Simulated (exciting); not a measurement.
# O K-edge absorption of LiLuO2, all-electron BSE, part 2 of 2

Aim: the O K absorption edge of LiLuO2 with the electron–hole interaction treated explicitly, and what each term of the kernel does.

exciting sodium; X-ray absorption, core-level Bethe-Salpeter equation, exchange and statically screened direct term, Tamm-Dancoff, all-electron LAPW+lo LDA.

So far. Step 5 (Independent particles): Maxima (height): 1.9 eV (0.37), 3.0 eV (0.38), 7.4 eV (0.46), 9.3 eV (0.42) and 13.8 eV (0.15); 1 lower ones aren't listed. The spectrum differs from the singlet run by 81 % r.m.s. Moving the earlier curve by +2.5 eV leaves 41 %. The highest maximum lies at 7.4 eV (0.46), against -0.3 eV (1.00). Step 6 (Exchange alone): Maxima (height): 1.9 eV (0.35), 3.1 eV (0.37), 7.4 eV (0.45), 9.4 eV (0.43) and 13.8 eV (0.15); 1 lower ones aren't listed.

## Step 8: Coarser mesh

Changed against the first singlet run: k mesh from 3×3×4 to 2×2×3.

File input.xml:

```
<input>
  <title>LiLuO2</title>
  <structure speciespath="." autormt="false" epslat="1.0e-5">
    <crystal>
      <basevect>-4.0719960822 4.0719960822 9.4070864287</basevect>
      <basevect>4.0719960822 -4.0719960822 9.4070864287</basevect>
      <basevect>4.0719960822 4.0719960822 -9.4070864287</basevect>
    </crystal>
    <species speciesfile="Lu.xml" rmt="2.240">
      <atom coord="0.7500000000 0.2500000000 0.5000000000"/>
      <atom coord="0.0000000000 0.0000000000 0.0000000000"/>
    </species>
    <species speciesfile="O.xml" rmt="1.738">
      <atom coord="0.9738813000 0.4738813000 0.5000000000"/>
      <atom coord="0.5261187000 0.0261187000 0.5000000000"/>
      <atom coord="0.2238813000 0.2238813000 0.0000000000"/>
      <atom coord="0.7761187000 0.7761187000 0.0000000000"/>
    </species>
    <species speciesfile="Li.xml" rmt="2.240">
      <atom coord="0.5000000000 0.5000000000 0.0000000000"/>
      <atom coord="0.2500000000 0.7500000000 0.5000000000"/>
    </species>
  </structure>
  <groundstate do="skip" xctype="LDA_PW" ngridk="3 3 5" rgkmax="6.5" gmaxvr="14" nempty="8" swidth="0.001" maxscl="100" epsengy="1e-5"/>
  <xs xstype="BSE" ngridk="2 2 3" ngridq="2 2 3" vkloff="0.097 0.273 0.493" rgkmax="6.5" nempty="46" gqmax="3" lmaxapwwf="5" lmaxemat="2" broad="0.01654" tevout="true">
    <energywindow intv="18.081 19.698" points="439"/>
    <screening screentype="full" nempty="71"/>
    <BSE xas="true" xasspecies="2" xasatom="1" xasedge="K" bsetype="singlet" nstlxas="1 42"/>
    <qpointset>
      <qpoint>0 0 0</qpoint>
    </qpointset>
    <plan>
      <doonly task="xsgeneigvec"/>
      <doonly task="writepmatxs"/>
      <doonly task="scrgeneigvec"/>
      <doonly task="scrwritepmat"/>
      <doonly task="screen"/>
      <doonly task="scrcoulint"/>
      <doonly task="exccoulint"/>
    </plan>
  </xs>
</input>
```

File input.xml for the last start (plan only):

```
  <plan>
    <doonly task="bse"/>
  </plan>
```

Command:

```sh
> OMP_NUM_THREADS=1 mpirun -n 4 exciting
> OMP_NUM_THREADS=4 exciting
```

Numbers of over 12 decimals in the logs are rounded to 6 here.

The log of the run:

```text
| EXCITING SODIUM started for task xsgeneigvec ( 301)                          =
One-shot GS runs for BSE calculations
One-shot GS runs for k+qmt/2 grids
Info(xsgeneigvec): Generating eigenvectors for Q-point      1
Info(xsgeneigvec): Generation of eigenvectors finished
| EXCITING SODIUM started for task writepmatxs ( 320)                          =
Info(writepmatxs): Momentum matrix elements finished
| EXCITING SODIUM started for task scrgeneigvec ( 401)                         =
One-shot GS runs for BSE calculations
One-shot GS runs for k+qmt/2 grids
[...]
Info(setup_bse_block): Setting up RR part of hamiltonian
Info(setup_bse_block): Singlet spin state
Info(bse): Diagonalizing RR Hamiltonian (TDA)
Info(bse): Invoking Lapack routine ZHEEVR
      1008 eigen solutions found in the interval:
         i1=       1 i2=    1008
Info(bse): Writing excition energies and oscillator strengths to text file.
Info(makespectrum_dist): Making spectrum using formula for coupling with time reversed AR basis.
Info(makespectrum_dist): Using formalism for vanishing momentum transfer.
Info(writederived): Writing quantities derived from the macroscopic dielectric function.
Info(bselauncher): Spectrum finished for iqmt=  1
Info(bselauncher): All done for BSE type singlet
```

It took 8.7 min on 4 MPI ranks of Arm Neoverse V1, shared host.

Wall time by task: xsgeneigvec 11 s, writepmatxs 7.3 s, scrgeneigvec 6.7 s, scrwritepmat 6.6 s, screen 3.6 min, scrcoulint 2 min, exccoulint 2.5 min, bse 2.3 s.

These settings are cheaper. Against the singlet run the r.m.s. difference is 7 %. The first bright state moves from -0.57 to -0.64 eV. The lowest bare transition of this run lies at 0.36 eV, against 0.22. A coarse mesh samples few band energies, and it inflates the long-range part of the attraction.

| E (eV) | first run | this run |
| --- | --- | --- |
| -4.0 | 0.02 | 0.02 |
| -3.0 | 0.04 | 0.04 |
| -2.0 | 0.08 | 0.07 |
| -1.0 | 0.30 | 0.27 |
| 0.0 | 0.88 | 0.90 |
| 1.0 | 0.37 | 0.39 |
| 2.0 | 0.27 | 0.28 |
| 3.0 | 0.23 | 0.22 |
| 4.0 | 0.26 | 0.24 |
| 5.0 | 0.46 | 0.47 |
| 6.0 | 0.42 | 0.41 |
| 7.0 | 0.24 | 0.26 |
| 8.0 | 0.24 | 0.25 |
| 9.0 | 0.16 | 0.14 |
| 10.0 | 0.12 | 0.12 |
| 11.0 | 0.10 | 0.10 |
| 12.0 | 0.09 | 0.08 |
| 13.0 | 0.09 | 0.09 |
| 14.0 | 0.08 | 0.08 |
| 15.0 | 0.08 | 0.08 |
| 16.0 | 0.08 | 0.07 |
| 17.0 | 0.07 | 0.08 |
| 18.0 | 0.08 | 0.09 |
| 19.0 | 0.07 | 0.07 |
| 20.0 | 0.08 | 0.07 |
| 21.0 | 0.11 | 0.12 |

## Step 9: From independent particles to the full kernel

| level | curve passes 0.15 (eV) | highest maximum (eV) | its height |
| --- | --- | --- | --- |
| IP | 0.9 | 7.4 | 0.46 |
| RPA | 0.9 | 7.4 | 0.45 |
| singlet | -1.4 | -0.3 | 1.00 |

| E (eV) | IP | RPA | singlet |
| --- | --- | --- | --- |
| -4.0 | 0.01 | 0.01 | 0.02 |
| -3.0 | 0.01 | 0.01 | 0.04 |
| -2.0 | 0.01 | 0.01 | 0.08 |
| -1.0 | 0.02 | 0.02 | 0.30 |
| 0.0 | 0.05 | 0.05 | 0.88 |
| 1.0 | 0.18 | 0.17 | 0.37 |
| 2.0 | 0.37 | 0.35 | 0.27 |
| 3.0 | 0.38 | 0.37 | 0.23 |
| 4.0 | 0.29 | 0.29 | 0.26 |
| 5.0 | 0.19 | 0.19 | 0.46 |
| 6.0 | 0.18 | 0.18 | 0.42 |
| 7.0 | 0.40 | 0.39 | 0.24 |
| 8.0 | 0.41 | 0.41 | 0.24 |
| 9.0 | 0.40 | 0.40 | 0.16 |
| 10.0 | 0.35 | 0.37 | 0.12 |
| 11.0 | 0.25 | 0.26 | 0.10 |
| 12.0 | 0.19 | 0.20 | 0.09 |
| 13.0 | 0.15 | 0.15 | 0.09 |
| 14.0 | 0.14 | 0.15 | 0.08 |
| 15.0 | 0.12 | 0.12 | 0.08 |
| 16.0 | 0.11 | 0.11 | 0.08 |
| 17.0 | 0.10 | 0.10 | 0.07 |
| 18.0 | 0.09 | 0.09 | 0.08 |
| 19.0 | 0.10 | 0.11 | 0.07 |
| 20.0 | 0.09 | 0.09 | 0.08 |
| 21.0 | 0.11 | 0.11 | 0.11 |

## Step 10: Results

* absorber and edge: O K, atom 3
* surroundings: 1 Li at 2.17 Å, 1 Lu at 2.17 Å, 1 Li at 2.17 Å, 1 Lu at 2.17 Å, 1 Lu at 2.23 Å and 1 Li at 2.75 Å (distorted octahedral, site symmetry 2mm)
* first bright state: -0.57 eV from the Kohn–Sham onset, on this mesh
* highest maximum: -0.3 eV
* cost of the BSE run: 44 min on 4 MPI ranks of Arm Neoverse V1, shared host; the last task ran on as many threads

Is a core exciton bound? Yes on this mesh: the first bright state (over 5 % of the brightest) lies at -0.57 eV from the Kohn–Sham onset and at -0.79 eV from the lowest bare transition of its own mesh. Changing the half width (eV) from 0.45 to 1.35 alters the spectrum by 36 % r.m.s. Exchange alone changes the independent-particle spectrum by 3 % r.m.s. With 36 k points the binding energies are rough, and fine structure above the first lines is partly noise of the mesh. Exchange and the short-range direct term aren't converged in the kernel cutoff. The zero comes from the unshifted 3×3×5 ground-state mesh; it is exact only where the band minimum lies on that mesh. The Kohn–Sham onset, 504 eV, is no photon energy: the scale needs a rigid shift. No quasiparticle correction widens the gap or stretches the bands. Vibrations and energy-dependent lifetimes are left out. The structure is a Materials Project entry, computed there, and may be a hypothetical form.

[Banner, clock and machine lines of the logs are left out without a mark of their own.]

[Logs are printed without paths, hosts, clocks, repeated set-up lines and the standing remarks that a program may print on its own settings, such as how far it seeks lower states.]

[Hosts, paths, dates, database ids (printed as entryN), source tags and the programs' standing remarks are cut or masked in the printed files.]
